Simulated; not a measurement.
**Self-trapping of an added hole in CsBr (Pm-3m)**

Aim: find out whether an added hole stays on a pair of Br atoms pulled together in CsBr (Pm-3m) by distorting the lattice there, how its energy compares with the band edge, and how the answer depends on the level of theory. The model is a cell of 54 host atoms.

Calculated with an electronic-structure code; plane-wave PAW DFT, PBE0 form with 0.336 exact exchange; relaxation of all atoms of a supercell at fixed charge in a uniform background; PAW set soft_1.

In doubt: the hybrid run may have settled on a false gap or state, so the values of those runs are not to be relied on; a hybrid run on one k-point, which bears on gaps, levels and energies.

## 1. The starting structure

The cell holds 54 atoms: 27 Cs and 27 Br. Its edges and angles: a = 13.159 Å, b = 13.159 Å, c = 13.159 Å, α = 90.0°, β = 90.0°, γ = 90.0°. It derives from CsBr (space group Pm-3m). Nearest the centre at fractional (0.333, 0.500, 0.500): Br10 at 1.47 Å, Br28 at 1.47 Å, Cs35 at 3.10 Å, Cs29 at 3.10 Å, Cs33 at 3.10 Å, Cs27 at 3.10 Å, Br8 at 4.90 Å, Br4 at 4.90 Å. The cell carries charge +1.

Screening for the image-charge correction: ε∞ = 2.98, ε0 = 12.13, from a response run on this crystal (DFPT, PBEsol) at that run's own cell.

The cell's shortest repeat is 13.2 Å.

The centre named in tables marks the trial (a pair of Br atoms pulled together), and distances without another origin count from it. The distances above are those of the displaced start.

## 2. Relaxation with the hole, PBE0 (α = 0.336)

Semilocal functionals spread an added carrier through self-interaction, so the relaxation is made with exact exchange mixed in. Its share α is set to 1/ε∞ of the host. A carrier doesn't trap itself from the perfect lattice, where equivalent sites compete, so the atoms around the trial site start displaced and the spin starts there. The total moment is locked to that of one carrier.

File qp1_M1_trap.hrelax/input.yaml:

```yaml
crystal:
  lattice:
    - [13.15894057, 0.0, 0.0]
    - [0.0, 13.15894057, 0.0]
    - [0.0, 0.0, 13.15894057]
  atoms:
    - { symbol: Cs, position: [0.0, 0.0, 0.0] }
    - { symbol: Br, position: [0.166667, 0.166667, 0.166667] }
    - { symbol: Cs, position: [0.0, 0.0, 0.333333] }
    - { symbol: Br, position: [0.166667, 0.166667, 0.5] }
    - { symbol: Cs, position: [0.0, 0.0, 0.666667] }
    - { symbol: Br, position: [0.166667, 0.166667, 0.833333] }
    - { symbol: Cs, position: [0.0, 0.333333, 0.0] }
    - { symbol: Br, position: [0.166667, 0.5, 0.166667] }
    - { symbol: Cs, position: [0.0, 0.333333, 0.333333] }
    - { symbol: Br, position: [0.22161, 0.5, 0.5], spin: 0.5 }
    - { symbol: Cs, position: [0.0, 0.333333, 0.666667] }
    - { symbol: Br, position: [0.166667, 0.5, 0.833333] }
    - { symbol: Cs, position: [0.0, 0.666667, 0.0] }
    - { symbol: Br, position: [0.166667, 0.833333, 0.166667] }
    - { symbol: Cs, position: [0.0, 0.666667, 0.333333] }
    - { symbol: Br, position: [0.166667, 0.833333, 0.5] }
    - { symbol: Cs, position: [0.0, 0.666667, 0.666667] }
    - { symbol: Br, position: [0.166667, 0.833333, 0.833333] }
    - { symbol: Cs, position: [0.333333, 0.0, 0.0] }
    - { symbol: Br, position: [0.5, 0.166667, 0.166667] }
    - { symbol: Cs, position: [0.333333, 0.0, 0.333333] }
    - { symbol: Br, position: [0.5, 0.166667, 0.5] }
    - { symbol: Cs, position: [0.333333, 0.0, 0.666667] }
    - { symbol: Br, position: [0.5, 0.166667, 0.833333] }
    - { symbol: Cs, position: [0.333333, 0.333333, 0.0] }
    - { symbol: Br, position: [0.5, 0.5, 0.166667] }
    - { symbol: Cs, position: [0.333333, 0.333333, 0.333333] }
    - { symbol: Br, position: [0.445056, 0.5, 0.5], spin: 0.5 }
    - { symbol: Cs, position: [0.333333, 0.333333, 0.666667] }
    - { symbol: Br, position: [0.5, 0.5, 0.833333] }
    - { symbol: Cs, position: [0.333333, 0.666667, 0.0] }
    - { symbol: Br, position: [0.5, 0.833333, 0.166667] }
    - { symbol: Cs, position: [0.333333, 0.666667, 0.333333] }
    - { symbol: Br, position: [0.5, 0.833333, 0.5] }
    - { symbol: Cs, position: [0.333333, 0.666667, 0.666667] }
    - { symbol: Br, position: [0.5, 0.833333, 0.833333] }
    - { symbol: Cs, position: [0.666667, 0.0, 0.0] }
    - { symbol: Br, position: [0.833333, 0.166667, 0.166667] }
    - { symbol: Cs, position: [0.666667, 0.0, 0.333333] }
    - { symbol: Br, position: [0.833333, 0.166667, 0.5] }
    - { symbol: Cs, position: [0.666667, 0.0, 0.666667] }
    - { symbol: Br, position: [0.833333, 0.166667, 0.833333] }
    - { symbol: Cs, position: [0.666667, 0.333333, 0.0] }
    - { symbol: Br, position: [0.833333, 0.5, 0.166667] }
    - { symbol: Cs, position: [0.666667, 0.333333, 0.333333] }
    - { symbol: Br, position: [0.833333, 0.5, 0.5] }
    - { symbol: Cs, position: [0.666667, 0.333333, 0.666667] }
    - { symbol: Br, position: [0.833333, 0.5, 0.833333] }
    - { symbol: Cs, position: [0.666667, 0.666667, 0.0] }
    - { symbol: Br, position: [0.833333, 0.833333, 0.166667] }
    - { symbol: Cs, position: [0.666667, 0.666667, 0.333333] }
    - { symbol: Br, position: [0.833333, 0.833333, 0.5] }
    - { symbol: Cs, position: [0.666667, 0.666667, 0.666667] }
    - { symbol: Br, position: [0.833333, 0.833333, 0.833333] }
  host:
    repeats: [3, 3, 3]
    atoms:
      - { symbol: Cs, position: [0.0, 0.0, 0.0] }
      - { symbol: Br, position: [0.5, 0.5, 0.5] }
total_charge: 1
basis:
  ecutwfc: 420
  xc_grid: 2
hamiltonian:
  xc: { preset: pbe0, exx: 0.336 }
  pseudopotentials: { kind: paw, paw: { folder: soft_1 } }
kpoints:
  mp_grid: { grid: [1, 1, 1] }
magnetization:
  spin_polarized: true
  initial_magnetization: 1
  spin_locking: { lock_magnetization: hard }
scf:
  occupations: { method: fixed }
  max_iter: 100
output:
  forces: true
  charged_corrections:
    epsilon: 2.98
    static_epsilon: 12.13
    defect_position: [0.333333, 0.5, 0.5]
relax:
  f_tol: 0.03
  max_steps: 45
  random_displacement: { amplitude: 0.02, seed: 6292 }
checkpoint:
  write: "../qp1_M1_trap.hrelax.run"
  compress: false
  write_wavefunctions: true
  write_every: 100000
```

The run is started by

```sh
$ dft run input.yaml --threads 4 --pin off --max-ram 17899MiB --backend cpu --events-out ev --progress --plain --runs-dir out
```

Numbers of over 12 decimals in the logs are rounded to 6 here.

The log of the run:

```text
[... repeated set-up lines and file paths are left out, and long positions are rounded to six places ...]
Engine: dft, aarch64-unknown-linux-gnu
Pseudopotentials: kind: paw
Pseudopotential: Cs, paw, valence charge 9, recommended cutoff 420 eV (normal), soft_1/Cs.paw
Pseudopotential: Br, paw, valence charge 7, recommended cutoff 420 eV (normal), soft_1/Br.paw
Functional definition: unnamed
  parameter a_1 = 0.336
  exchange = (1 - a_1)*pbe_x + a_1*exact_x
  correlation = pbe_c
davidson cushion auto → on  (no smearing: the cushion is to keep the highest requested band from converging to the state above it; pin scf.eigensolver.cushion to override)
Crystal: 54 atoms, lattice volume = 2278.572 Å³
Basis set: ecut = 420 eV, 44395 PW (Γ), exchange–correlation on 180×180×180 points (8 copies of the dense FFT grid, shifted against one another)
Bands: 270, of which v1, the nominal top of the filled ones, is band 216 counted from 1 (215 counted from 0)
Symmetry: 1 space group operations
k-points: 1
Non-local potential: Cs, projectors of the file, l = 0: 3, l = 1: 2, l = 2: 2, l = 3: 2
Non-local potential: Br, projectors of the file, l = 0: 2, l = 1: 2, l = 2: 2
PAW form: soft (Blöchl's): semilocal exchange-correlation on the pseudo side does not see the compensation charge
PAW frozen core: Cs, regenerated for the run's functional, and the local potential with it (the file was generated under x = pbe(κ = 0.804, μ = 0.219515), c = pbe(β = 0.066725))
PAW frozen core: Br, regenerated for the run's functional, and the local potential with it (the file was generated under x = pbe(κ = 0.804, μ = 0.219515), c = pbe(β = 0.066725))
PAW one-centre angular grid: Cs, 194 points (default); XC on 64 Gauss nodes
PAW one-centre angular grid: Br, 110 points (default); XC on 64 Gauss nodes
Initial density: superposition of atomic densities (chi_scale 0.1, normalization cell, long waves kept (reshape's long-wave potential 0.07 eV rms))
Starting moments: Σ|m| = 1 μB on 2 of 54 sites
Initial wavefunctions: pseudopotential atomic-orbital guess
Functional: x = pbe(κ = 0.804, μ = 0.219515), c = pbe(β = 0.066725), warm-up for x = 0.664 pbe(κ = 0.804, μ = 0.219515) + 0.336 exact, c = pbe(β = 0.066725)
iter 1 solved again at ethr=8.10e-3 eV; its pass at ethr=1.00e-1 eV (dr2=3.49e1 eV) is discarded
SCF iter   1: F=—  HF=-228371.154412 eV  |F-HF|=—  |Δ(HF+E_count)|=         —  Δρ=1.41e-2 (↑1.39e-2 ↓1.41e-2)  dr2=3.65e1  dr2_m=5.11e-2  M=1.000 μB ∫|m|=1.053 μB  β_m=0.30  ethr=8.10e-3  ⟨swp⟩=14.0  Hψ=3480  notcnv=0
preconditioner: auto → none  [insulator: Δε(μ)=1.181 eV  Ē_g=10.400 eV  n_scr=340 (ndim 8)  ℏωp=15.1 eV  f_vac=0.001]
SCF iter   2: F=—  HF=-228358.933364 eV  |F-HF|=—  |Δ(HF+E_count)|=    1.22e1  Δρ=6.54e-3 (↑6.10e-3 ↓6.54e-3)  dr2=5.93e0  dr2_m=3.73e-2  M=1.000 μB ∫|m|=1.083 μB  β_m=0.37  ethr=8.10e-3  ⟨swp⟩=7.0  Hψ=1402  notcnv=0
SCF iter   3: F=—  HF=-228358.340817 eV  |F-HF|=—  |Δ(HF+E_count)|=   5.93e-1  Δρ=3.99e-3 (↑2.58e-3 ↓3.99e-3)  dr2=2.70e0  dr2_m=3.84e-2  M=1.000 μB ∫|m|=1.086 μB  β_m=0.32  ethr=1.38e-3  ⟨swp⟩=9.0  Hψ=1824  notcnv=0  defer=2
SCF iter   4: F=—  HF=-228357.756936 eV  |F-HF|=—  |Δ(HF+E_count)|=   5.84e-1  Δρ=2.75e-3 (↑1.80e-3 ↓2.75e-3)  dr2=6.83e-1  dr2_m=2.53e-2  M=1.000 μB ∫|m|=1.074 μB  β_m=0.66  ethr=6.26e-4  ⟨swp⟩=6.5  Hψ=1398  notcnv=0
SCF iter   5: F=—  HF=-228358.822329 eV  |F-HF|=—  |Δ(HF+E_count)|=    1.07e0  Δρ=7.17e-3 (↑7.51e-4 ↓7.17e-3)  dr2=5.84e0  dr2_m=2.30e-1  M=1.000 μB ∫|m|=1.181 μB  β_m=0.48  ethr=1.59e-4  ⟨swp⟩=12.0  Hψ=1758  notcnv=0  defer=2  recentre
SCF iter   6: F=—  HF=-228358.248664 eV  |F-HF|=—  |Δ(HF+E_count)|=   5.74e-1  Δρ=6.26e-3 (↑6.11e-4 ↓6.26e-3)  dr2=4.70e0  dr2_m=1.88e-1  M=1.000 μB ∫|m|=1.167 μB  β_m=0.30  ethr=1.59e-4  ⟨swp⟩=6.0  Hψ=1472  notcnv=0  defer=2
SCF iter   7: F=—  HF=-228358.127194 eV  |F-HF|=—  |Δ(HF+E_count)|=   1.21e-1  Δρ=5.41e-3 (↑4.72e-4 ↓5.41e-3)  dr2=3.31e0  dr2_m=1.40e-1  M=1.000 μB ∫|m|=1.168 μB  β_m=0.22  ethr=1.59e-4  ⟨swp⟩=3.5  Hψ=1199  notcnv=0  defer=1
SCF iter   8: F=—  HF=-228357.929003 eV  |F-HF|=—  |Δ(HF+E_count)|=   1.98e-1  Δρ=4.99e-3 (↑4.13e-4 ↓4.99e-3)  dr2=2.68e0  dr2_m=1.23e-1  M=1.000 μB ∫|m|=1.156 μB  β_m=0.57  ethr=1.59e-4  ⟨swp⟩=4.0  Hψ=1216  notcnv=0
SCF iter   9: F=—  HF=-228357.844160 eV  |F-HF|=—  |Δ(HF+E_count)|=   8.48e-2  Δρ=3.73e-3 (↑3.10e-4 ↓3.73e-3)  dr2=1.49e0  dr2_m=7.00e-2  M=1.000 μB ∫|m|=1.122 μB  β_m=0.22  ethr=1.59e-4  ⟨swp⟩=3.0  Hψ=1202  notcnv=0
SCF iter  10: F=—  HF=-228357.830555 eV  |F-HF|=—  |Δ(HF+E_count)|=   1.36e-2  Δρ=1.23e-3 (↑3.42e-4 ↓1.23e-3)  dr2=2.30e-1  dr2_m=5.85e-3  M=1.000 μB ∫|m|=1.084 μB  β_m=0.47  ethr=1.59e-4  ⟨swp⟩=5.0  Hψ=1293  notcnv=0  defer=3
SCF iter  11: F=—  HF=-228357.954911 eV  |F-HF|=—  |Δ(HF+E_count)|=   1.24e-1  Δρ=2.44e-3 (↑2.25e-4 ↓2.44e-3)  dr2=6.93e-1  dr2_m=2.80e-2  M=1.000 μB ∫|m|=1.100 μB  β_m=0.47  ethr=5.34e-5  ⟨swp⟩=7.0  Hψ=1526  notcnv=0  defer=2  recentre
SCF iter  12: F=—  HF=-228357.834145 eV  |F-HF|=—  |Δ(HF+E_count)|=   1.21e-1  Δρ=1.65e-3 (↑1.58e-4 ↓1.65e-3)  dr2=2.67e-1  dr2_m=1.40e-2  M=1.000 μB ∫|m|=1.090 μB  β_m=0.64  ethr=5.34e-5  ⟨swp⟩=4.5  Hψ=1366  notcnv=0
SCF iter  13: F=—  HF=-228357.823874 eV  |F-HF|=—  |Δ(HF+E_count)|=   1.03e-2  Δρ=1.22e-3 (↑1.17e-4 ↓1.22e-3)  dr2=1.54e-1  dr2_m=7.73e-3  M=1.000 μB ∫|m|=1.087 μB  β_m=0.66  ethr=5.34e-5  ⟨swp⟩=2.0  Hψ=1188  notcnv=0
SCF iter  14: F=—  HF=-228357.838367 eV  |F-HF|=—  |Δ(HF+E_count)|=   1.45e-2  Δρ=4.03e-3 (↑5.27e-5 ↓4.03e-3)  dr2=1.71e0  dr2_m=8.42e-2  M=1.000 μB ∫|m|=1.128 μB  β_m=0.46  ethr=3.58e-5  ⟨swp⟩=4.0  Hψ=1247  notcnv=0  defer=1  recentre
SCF iter  15: F=—  HF=-228357.812537 eV  |F-HF|=—  |Δ(HF+E_count)|=   2.58e-2  Δρ=4.00e-4 (↑5.17e-5 ↓4.00e-4)  dr2=1.80e-2  dr2_m=7.54e-4  M=1.000 μB ∫|m|=1.083 μB  β_m=0.34  ethr=3.58e-5  ⟨swp⟩=2.0  Hψ=1188  notcnv=0
SCF iter  16: F=—  HF=-228357.818393 eV  |F-HF|=—  |Δ(HF+E_count)|=   5.86e-3  Δρ=1.22e-3 (↑4.33e-5 ↓1.22e-3)  dr2=1.51e-1  dr2_m=7.92e-3  M=1.000 μB ∫|m|=1.086 μB  β_m=0.42  ethr=4.18e-6  ⟨swp⟩=5.0  Hψ=1414  notcnv=0  recentre
SCF iter  17: F=—  HF=-228357.828749 eV  |F-HF|=—  |Δ(HF+E_count)|=   1.04e-2  Δρ=3.19e-3 (↑6.35e-5 ↓3.19e-3)  dr2=1.09e0  dr2_m=5.20e-2  M=1.000 μB ∫|m|=1.108 μB  β_m=0.26  ethr=4.18e-6  ⟨swp⟩=7.0  Hψ=1488  notcnv=0
SCF iter  18: F=—  HF=-228357.812517 eV  |F-HF|=—  |Δ(HF+E_count)|=   1.62e-2  Δρ=5.64e-4 (↑4.42e-5 ↓5.64e-4)  dr2=3.21e-2  dr2_m=1.74e-3  M=1.000 μB ∫|m|=1.083 μB  β_m=0.22  ethr=4.18e-6  ⟨swp⟩=4.0  Hψ=1370  notcnv=0
[...]
hybrid outer 2: dexx = +7.912e-6 eV, tail = 1.28e-7 eV, Δε = 3.63e-3 eV (about 7.94e-5 eV left of the loop's levels), ΔF = 1.54e-2 eV/Å (tail 1.20e-3)
this state was not tested for a lower state beside it, because the functional holds exact exchange (a hybrid, or Hartree-Fock), whose exchange loop this test does not read (fock_operator); [...]
relax step   1: F+E_penalty+E_count = -228571.73298422 eV  Δ(F+E_penalty+E_count) = +0.000e0 eV  max|allowed force component| = 5.959e-1 eV/Å  Δτ_max = 0.0000 Å  (41 SCF iters, accepted)
[... the SCF cycles and remarks between the steps are left out from here to the last step ...]
relax step   2: F+E_penalty+E_count = -228572.24684629 eV  Δ(F+E_penalty+E_count) = -5.139e-1 eV  max|allowed force component| = 1.586e-1 eV/Å  Δτ_max = 0.1949 Å  (11 SCF iters, dr2 threshold 2.22e-5 eV, accepted)
relax step   3: F+E_penalty+E_count = -228572.30195013 eV  Δ(F+E_penalty+E_count) = -5.510e-2 eV  max|allowed force component| = 1.772e-2 eV/Å  Δτ_max = 0.0791 Å  (11 SCF iters, dr2 threshold 1.57e-6 eV, accepted)
iter 1 solved again at ethr=2.36e-11 eV; its pass at ethr=1.00e-1 eV (dr2=1.02e-7 eV) is discarded
SCF iter   1: F=—  HF=-228572.301950 eV  |F-HF|=—  |Δ(HF+E_count)|=         —  Δρ=8.79e-7 (↑8.64e-7 ↓8.79e-7)  dr2=1.13e-7  dr2_m=1.25e-9  M=1.000 μB ∫|m|=1.127 μB  β_m=0.30  ethr=2.36e-11  ⟨swp⟩=14.5  Hψ=2768  notcnv=0
SCF iter   2: F=-228572.301950 eV  HF=-228572.301950 eV  |F-HF|=8.38e-9  |Δ(HF+E_count)|=   2.92e-8  Δρ=4.92e-7 (↑4.92e-7 ↓4.90e-7)  dr2=1.69e-8  dr2_m=6.11e-10  M=1.000 μB ∫|m|=1.127 μB  ethr=2.36e-11  ⟨swp⟩=8.5  Hψ=1470  notcnv=0  defer=2
SCF 9 converged in 2 iterations: F = -228572.301950 eV  dr2 = 1.69e-8
  Residual-converged pass: ⟨swp⟩=2.0  Hψ=1062  notcnv=0  max |occ|·‖R‖ = 4.5e-6 eV (tolerance 6.7e-6 eV)  dr2=1.63e-8  dr2_m=6.12e-10  dr2_onsite=9.90e-10  max |Δocc| = 0.0e0
hybrid outer 1: dexx = +8.766e-9 eV, tail = 3.72e-8 eV
SCF iter   1: F=—  HF=-228572.301950 eV  |F-HF|=—  |Δ(HF+E_count)|=         —  Δρ=4.66e-7 (↑4.66e-7 ↓4.55e-7)  dr2=1.02e-8  dr2_m=5.87e-10  M=1.000 μB ∫|m|=1.127 μB  β_m=0.30  ethr=4.31e-11  ⟨swp⟩=9.0  Hψ=1258  notcnv=0
SCF iter   2: F=-228572.301950 eV  HF=-228572.301950 eV  |F-HF|=8.15e-10  |Δ(HF+E_count)|=  1.75e-10  Δρ=3.01e-7 (↑3.01e-7 ↓2.89e-7)  dr2=2.79e-9  dr2_m=2.89e-10  M=1.000 μB ∫|m|=1.127 μB  ethr=2.35e-12  ⟨swp⟩=10.0  Hψ=1567  notcnv=0  defer=2
SCF 10 converged in 2 iterations: F = -228572.301950 eV  dr2 = 2.79e-9
  Residual-converged pass: ⟨swp⟩=2.0  Hψ=958  notcnv=0  max |occ|·‖R‖ = 2.3e-6 eV (tolerance 2.6e-6 eV)  dr2=2.75e-9  dr2_m=2.90e-10  dr2_onsite=4.53e-10  max |Δocc| = 0.0e0
hybrid outer 2: dexx = +1.252e-9 eV, tail = 7.09e-9 eV, Δε = 1.32e-5 eV (about 1.47e-5 eV left of the loop's levels), ΔF = 1.39e-4 eV/Å (tail 8.96e-4)
this state was not tested for a lower state beside it, because the functional holds exact exchange (a hybrid, or Hartree-Fock), whose exchange loop this test does not read (fock_operator); [...]
relax step   4: F+E_penalty+E_count = -228572.30195025 eV  Δ(F+E_penalty+E_count) = -1.146e-7 eV  max|allowed force component| = 1.793e-2 eV/Å  Δτ_max = 0.0000 Å  (4 SCF iters, accepted)
hybrid SCF converged: 2 outer / 4 inner (+0 warm-up), last move |dexx| = 1.25e-9 eV, tail = 7.09e-9 eV
Magnetization: 1.0000 μB (216.0000 up, 215.0000 down)
Absolute magnetization: 1.1136 μB (∫|ρ↑−ρ↓|, with the PAW one-centre terms)
Spin contamination: 0.0053 ħ² per cell (⟨S²⟩ above its minimum at these occupations)
Per-site moments (μB) at R_I (Å): [(-7.443945960557362e-7, 1.553462), (-1.6294216993930193e-5, 1.491155), (8.430487793667813e-7, 1.560558), [... 51 left out ...]
Free energy (F): -228572.301950 eV
Harris-Foulkes:  -228572.301950 eV  (|F-HF|=8.15e-10)
Internal energy: -228572.301950 eV  (E = F + TS)
E sigma→0 (E₀):  -228572.301950 eV
Fermi energy:    0.977746 (↑ 0.977623, ↓ 0.977746) eV
--- Per-component energies (eV) ---
  E_band       = -2733.454511
  E_kinetic    = 7436.253199
  E_local      = -11296.434892  (includes V_loc(G=0)·N_el)
  E_nonlocal   = 1993.266346
  E_hartree    = 3554.747262
  E_xc         = -7018.677194
  E_vxc        = -4645.675613  (∫ρ·V_xc dr)
  E_exx        = -1305.331141  (= α·E_x^exact, valence–valence)
  E_paw        = -201162.548558  (= ΣΔE_a)
  E_vpaw       = -719.695675  (= ΣTr[D̂ρ^β])
  E_aug_tail   = -0.000125  (compensation charges beyond the density's cutoff)
  E_ewald      = -20755.199472
  E_core_change = -18.377378  (= ΣΔE_core)
  E_smearing   = -0.000000  (= −TS)
  E_closure    = 0.000000  (closes the sum)
  E_deformation_potential = 10.666245  (in the stress; not in F)
  Σ components = -228572.301950   (vs F -228572.301950, Δ=-2.91e-11)
--- Forces (eV/Å), atoms counted from 1 ---
  atom   1  Cs     0.01219198    -0.00528831     0.00245756
  atom   2  Br    -0.00506968    -0.00325606    -0.01352264
  [... 1 atom left out ...]
  atom   4  Br    -0.00668936    -0.00888087    -0.00166067
  [... 3 atoms left out ...]
  atom   8  Br    -0.00376499     0.00353363    -0.00301818
  [... 1 atom left out ...]
  atom  10  Br     0.01221362     0.00478163    -0.00158666
  [... 1 atom left out ...]
  atom  12  Br    -0.00612340    -0.00323683     0.00525699
  [... 3 atoms left out ...]
  atom  16  Br    -0.00326478     0.00413903    -0.00796700
  [... 10 atoms left out ...]
  atom  27  Cs    -0.00103377    -0.00456328    -0.00010597
  atom  28  Br    -0.01027309     0.00056701    -0.00531085
  atom  29  Cs    -0.00070722    -0.00812357     0.00071070
  [... 3 atoms left out ...]
  atom  33  Cs     0.00272381     0.00376741     0.00548634
  [... 1 atom left out ...]
  atom  35  Cs     0.00458041     0.00209733     0.00361747
  [... 19 atoms left out ...]
  max |Σ_I F_I| component: 8.42e-5 eV/Å
--- Charged-cell corrections in eV (Makov–Payne, q = +1.000 e, ε = 12.130) ---
  F (periodic)     = -228572.301950  (uncorrected; the corrections below are reported, never added to it)
  E_corr1          = +0.127981  (monopole, q²α_M/2εL)
  F Makov-Payne    = -228572.173969  (F + E_corr1; no measured alignment; for a localised charge, not one spread in a band: unchecked)
  no potential alignment in this run, which stands beside a crystal: run the host's input off dft write-host-input, and read the two finished runs by dft place-levels (neither reads a slab, a wire or a sheet, whose cell leaves a vacuum)
--- Band table (eV) ---
  k-point 0 ↑: bands = ["-20.7247", "-20.7064", "-20.7052", "-20.6952", [... 237 left out ...] "9.5605", "9.5699", "9.5762", "9.5777"]
  k-point 0 ↓: bands = ["-20.7242", "-20.7059", "-20.7046", "-20.6947", [... 237 left out ...] "9.5649", "9.5699", "9.5762", "9.5778"]
  guard bands above this table: 25 of the run's 270 bands. The solve was not asked for them (output.publish_guard_bands: true or output.eigenvalues: true publishes all)
--- Relaxed structure (4 steps of the walk, 4 accepted, 0 SCFs on fresh bases) ---
  F+E_penalty+E_count = -228572.30195025 eV   max|allowed force component| = 1.793e-2 eV/Å
  atoms:
    - { symbol: Cs, position: [-0.001651, 0.000588, -0.000213] }
    - { symbol: Br, position: [0.165303, 0.164907, 0.165568] }
    [... 1 atom left out ...]
    - { symbol: Br, position: [0.165686, 0.171521, 0.500264] }
    [... 3 atoms left out ...]
    - { symbol: Br, position: [0.164956, 0.499831, 0.170994] }
    [... 1 atom left out ...]
    - { symbol: Br, position: [0.223927, 0.499622, 0.500073] }
    [... 1 atom left out ...]
    - { symbol: Br, position: [0.165166, 0.500404, 0.828550] }
    [... 3 atoms left out ...]
    - { symbol: Br, position: [0.165360, 0.828712, 0.500542] }
    [... 10 atoms left out ...]
    - { symbol: Cs, position: [0.333196, 0.319146, 0.318831] }
    - { symbol: Br, position: [0.441035, 0.500059, 0.500346] }
    - { symbol: Cs, position: [0.333232, 0.318990, 0.681568] }
    [... 3 atoms left out ...]
    - { symbol: Cs, position: [0.332920, 0.680845, 0.318394] }
    [... 1 atom left out ...]
    - { symbol: Cs, position: [0.332681, 0.681190, 0.680922] }
    [... 19 atoms left out ...]
```

Run time: 34 min. Hardware: 4 threads of Arm Neoverse V1, shared host; peak memory 5.7 GiB; 2.2 h of CPU time.

Relaxation path:

```tsv
step	energy less that of the first step (eV)	largest force component (eV/Å)
1	0.0000	0.5959
2	-0.5139	0.1586
3	-0.5690	0.0177
4	-0.5690	0.0179
```

The atoms that moved most (Å, from the sites as typed, ahead of the random displacement, the mean shift of all atoms taken out):

```tsv
atom	dx	dy	dz	length
Cs29	0.000	-0.190	0.195	0.273
Cs33	-0.004	0.185	-0.197	0.271
Cs27	0.000	-0.188	-0.191	0.268
Cs35	-0.007	0.190	0.187	0.267
Cs9	-0.042	-0.083	-0.077	0.121
Cs47	0.047	-0.075	0.081	0.120
Cs51	0.046	0.075	-0.080	0.119
Cs11	-0.042	-0.082	0.074	0.118
```

The moves above count from the input, in which the atoms at the trial site were already displaced.

Neighbours of the ideal centre at the end:

```tsv
atom	distance (Å)
Br28	1.417
Br10	1.440
Cs27	3.369
Cs35	3.369
Cs33	3.373
Cs29	3.374
Br30	4.850
Br4	4.853
Br12	4.857
Br26	4.857
Br16	4.858
Br22	4.858
Br34	4.863
Br8	4.863
```

Largest moments: 0.40 μB on Br28, 0.40 μB on Br10 and 0.01 μB on Br46. The sizes of the moments in the atoms' spheres add to about 0.8 μB, shared by 2.1 atoms in effect, 98 % of it within 3.2 Å of the largest: the carrier is localised at or next to the trial site.

(Continued in part 2 of 2.)

[Logs are printed without paths, hosts, clocks, repeated set-up lines and the standing remarks that a program may print on its own settings, such as how far it seeks lower states.]

[Hosts, paths, dates, database ids (printed as entryN), source tags and the programs' standing remarks are cut or masked in the printed files.]

[For some hosts the program warned that the k-mesh of the response run may be too coarse for force constants and the static dielectric constant; such warnings are not shown here.]
